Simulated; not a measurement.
# CdS (Greenockite): second-harmonic generation and kin

Aim: the second-order susceptibility of CdS (Greenockite), which has no centre of inversion. The cell comes from an older database entry, whose edges can differ from later determinations, mostly by under a per cent.

Method: DFT, PBE, plane-wave PAW, default files, scalar-relativistic, independent-particle optical response without local fields.

Report form: the programs' logs are mostly left out.

The database entry behind the starting cell differs from later determinations by our own check (about 0.35 % long), so it need not match the best structure at ambient conditions.

### Step 1. Set-up

It takes space group P6_3mc (No. 186, hexagonal). The conventional cell has a = 4.150 Å, b = 4.150 Å, c = 6.737 Å, α = 90.00°, β = 90.00°, γ = 120.00°. Nearest to Cd lie 4 S at 2.53 to 2.54 Å. Nearest to S lie 4 Cd at 2.53 to 2.54 Å. Farther neighbours and most contacts between anions are not listed.

### Step 2. Ground state and bands

The self-consistent density comes first; it also tells whether there is a gap, which decides the occupations and the need for a Drude term.

This step: DFT, PBE, plane-wave PAW, default files, scalar-relativistic, ground state.

input.yaml

```yaml
crystal:
  lattice:
    - [4.15, 0.0, 0.0]
    - [-2.075, 3.5940054257, 0.0]
    - [0.0, 0.0, 6.737]
  atoms:
    - { symbol: Cd, position: [0.6666666667, 0.3333333333, 0.5] }
    - { symbol: Cd, position: [0.3333333333, 0.6666666667, 0.0] }
    - { symbol: S, position: [0.6666666667, 0.3333333333, 0.875] }
    - { symbol: S, position: [0.3333333333, 0.6666666667, 0.375] }
kpoints:
  mp_grid: { grid: [6, 6, 4] }
  band_path:
    path:
      - [[0.0, 0.0, 0.0], [0.5, 0.0, 0.0], [0.33333333, 0.33333333, 0.0], [0.0, 0.0, 0.0], [0.0, 0.0, 0.5], [0.5, 0.0, 0.5], [0.33333333, 0.33333333, 0.5], [0.0, 0.0, 0.5]]
      - [[0.5, 0.0, 0.5], [0.5, 0.0, 0.0]]
      - [[0.33333333, 0.33333333, 0.0], [0.33333333, 0.33333333, 0.5]]
    npoints: 6
scf:
  occupations: { method: fermi_dirac, width: 0.05 }
  n_extra_bands: 8
hamiltonian:
  xc: pbe
  pseudopotentials: { kind: paw }
output:
  forces: true
  stress: true
  populations: true
  write_bands: true
  write_density: true
  write_potential: true
  elf: true
  volumetric_format: npy
```

On the command line:

```bash
> dft run input.yaml --threads 4 --pin off --max-ram 8192MiB --backend cpu --events-out ev --progress --plain --runs-dir out
```

Elapsed: 7.7 s, on 4 threads of Arm Neoverse N1, shared host; peak memory 0.43 GiB.

Numbers from this step:

```
free energy                  : -18315.6363 eV
Fermi energy                 : 7.358 eV
gap by band count            : 1.196 eV
electrons                    : 52
symmetry operations          : 12
pressure                     : 2.075 GPa
volume                       : 100.5 Å³
gap on the path              : 1.196 eV
least direct gap on the path : 1.196 eV
```

There is a gap, 1.20 eV on the path. The cell is left with a pressure of 2.1 GPa and forces up to 0.07 eV/Å, as it stands unrelaxed at this level.

### Step 3. Spectrum

With the density converged, the vertical transitions are summed over the zone.

This step: DFT, PBE, plane-wave PAW, default files, scalar-relativistic, independent-particle optical response without local fields.

input.yaml, the sections that differ from step 2:

```yaml
kpoints:
  mp_grid: { grid: [6, 6, 4] }
scf:
  occupations: { method: fixed }
output:
  optics:
    e_range: [0, 20]
    de: 0.05
    sigma: 0.1
    nscf_kmesh: { grid: [9, 9, 4] }
    bands: { spectra_wanted_up_to: 20 }
# crystal, hamiltonian: as in step 2
```

Run time: 2.1 min. Hardware: 4 threads; peak memory 1.3 GiB.

Numbers from this step:

| Property | Result |
| --- | --- |
| electronic dielectric constant ε∞, mean over x, y and z (by symmetry where fewer were run) | 6.397 |
| absorption onset, first axis (α over 10⁴ cm⁻¹, or the direct gap if that lies higher) | 1.235 eV |
| main peak of Im epsilon, first axis | 6.691 eV |
| photocurrent from vertical transitions in a film 500 nm thick on a perfect mirror (two passes), AM1.5G, no front reflection, all carriers collected | 37.86 mA/cm² |
| least direct gap on the mesh | 1.196 eV |
| bands summed | 74 |
| spectra valid up to | 30.77 eV |
| program's estimate of the k-sum error in Im epsilon | 0.04 % |
| electrons in the f-sum | 26.02 |

The Im ε has structure finer than the step of the table below, so its rows give means over 0.5 eV, whole bins alone (the curve runs from 0 to 20 eV). Peaks (eV: height): E ∥ x or y 5.70: 7.53, 6.70: 10.00, 7.75: 8.39; E ∥ z 4.45: 9.22, 6.70: 10.5, 7.80: 8.60.

Table of Im ε by photon energy; means over each step:

```csv
photon energy (eV),E ∥ x or y,E ∥ z
0.5,0,0
1.0,0.0703,0.0380
1.5,1.07,1.05
2.0,1.45,1.56
2.5,1.63,1.78
3.0,1.92,2.03
3.5,3.18,2.51
4.0,4.82,4.08
4.5,6.32,8.59
5.0,6.17,7.77
5.5,6.60,5.66
6.0,5.64,4.45
6.5,8.61,8.90
7.0,7.02,7.08
7.5,7.46,6.70
8.0,6.35,6.89
8.5,3.36,3.42
9.0,2.86,2.58
9.5,2.23,2.29
10.0,1.87,2.17
10.5,1.65,1.71
11.0,1.77,1.54
11.5,1.43,1.45
12.0,1.02,0.997
12.5,0.953,0.874
13.0,1.03,1.07
13.5,0.813,0.877
14.0,1.07,1.09
14.5,0.921,0.959
15.0,0.740,0.726
15.5,0.661,0.672
16.0,0.652,0.619
16.5,0.500,0.477
17.0,0.487,0.465
17.5,0.544,0.489
18.0,0.399,0.337
18.5,0.371,0.348
19.0,0.550,0.534
19.5,0.601,0.647
```

### Step 4. Second-order susceptibility

Perturbation theory gives the static χ(2) as a third derivative of the energy, with local fields and without empty bands; it vanishes with a centre of inversion.

This step: DFT, PBE, plane-wave PAW, default files, scalar-relativistic, static second-order response by perturbation theory.

Edit input.yaml of step 3 so:

```diff
@@ -17,8 +17,3 @@
   pseudopotentials: { kind: paw }
-output:
-  optics:
-    e_range: [0, 20]
-    de: 0.05
-    sigma: 0.1
-    nscf_kmesh: { grid: [9, 9, 4] }
-    bands: { spectra_wanted_up_to: 20 }
+dielectric:
+  raman: true
```

Elapsed: 12 min, on 4 threads; peak memory 2.1 GiB.

Numbers from this step:

```
largest chi(2) component at low energy : 33.75 pm/V
```

Static second-order susceptibility; symmetry ties some of these components together. Chi2, by row:

```csv
component,χ(2) (pm/V),d (pm/V)
xxz,-19,-9.5
yyz,-19,-9.5
zzz,33.75,16.88
```

### Step 5. Results

* gap on the path: 1.20 eV
* least direct gap on the path: 1.20 eV
* electronic dielectric constant ε∞, mean over x, y and z (by symmetry where fewer were run) (independent particles): 6.40
* absorption onset, first axis (α over 10⁴ cm⁻¹, or the direct gap if that lies higher): 1.23 eV
* main peak of Im epsilon, first axis: 6.69 eV
* photocurrent from vertical transitions in a film 500 nm thick on a perfect mirror (two passes), AM1.5G, no front reflection, all carriers collected: 37.9 mA/cm²
* largest chi(2) component at low energy (second-order susceptibility): 33.8 pm/V

In words: The largest component at low energy is 33.8 pm/V. In the base spectrum excitons and phonon-assisted transitions are missing, and so are local fields; PBE gaps are as a rule too small, which pulls the onset down and ε∞ up. In the base run ε includes the program's bounded estimate of what the bands above those summed add.

[Logs are printed without paths, hosts, clocks, repeated set-up lines and the standing remarks that a program may print on its own settings, such as how far it seeks lower states.]

[Hosts, paths, dates, database ids (printed as entryN), source tags and the programs' standing remarks are cut or masked in the printed files.]
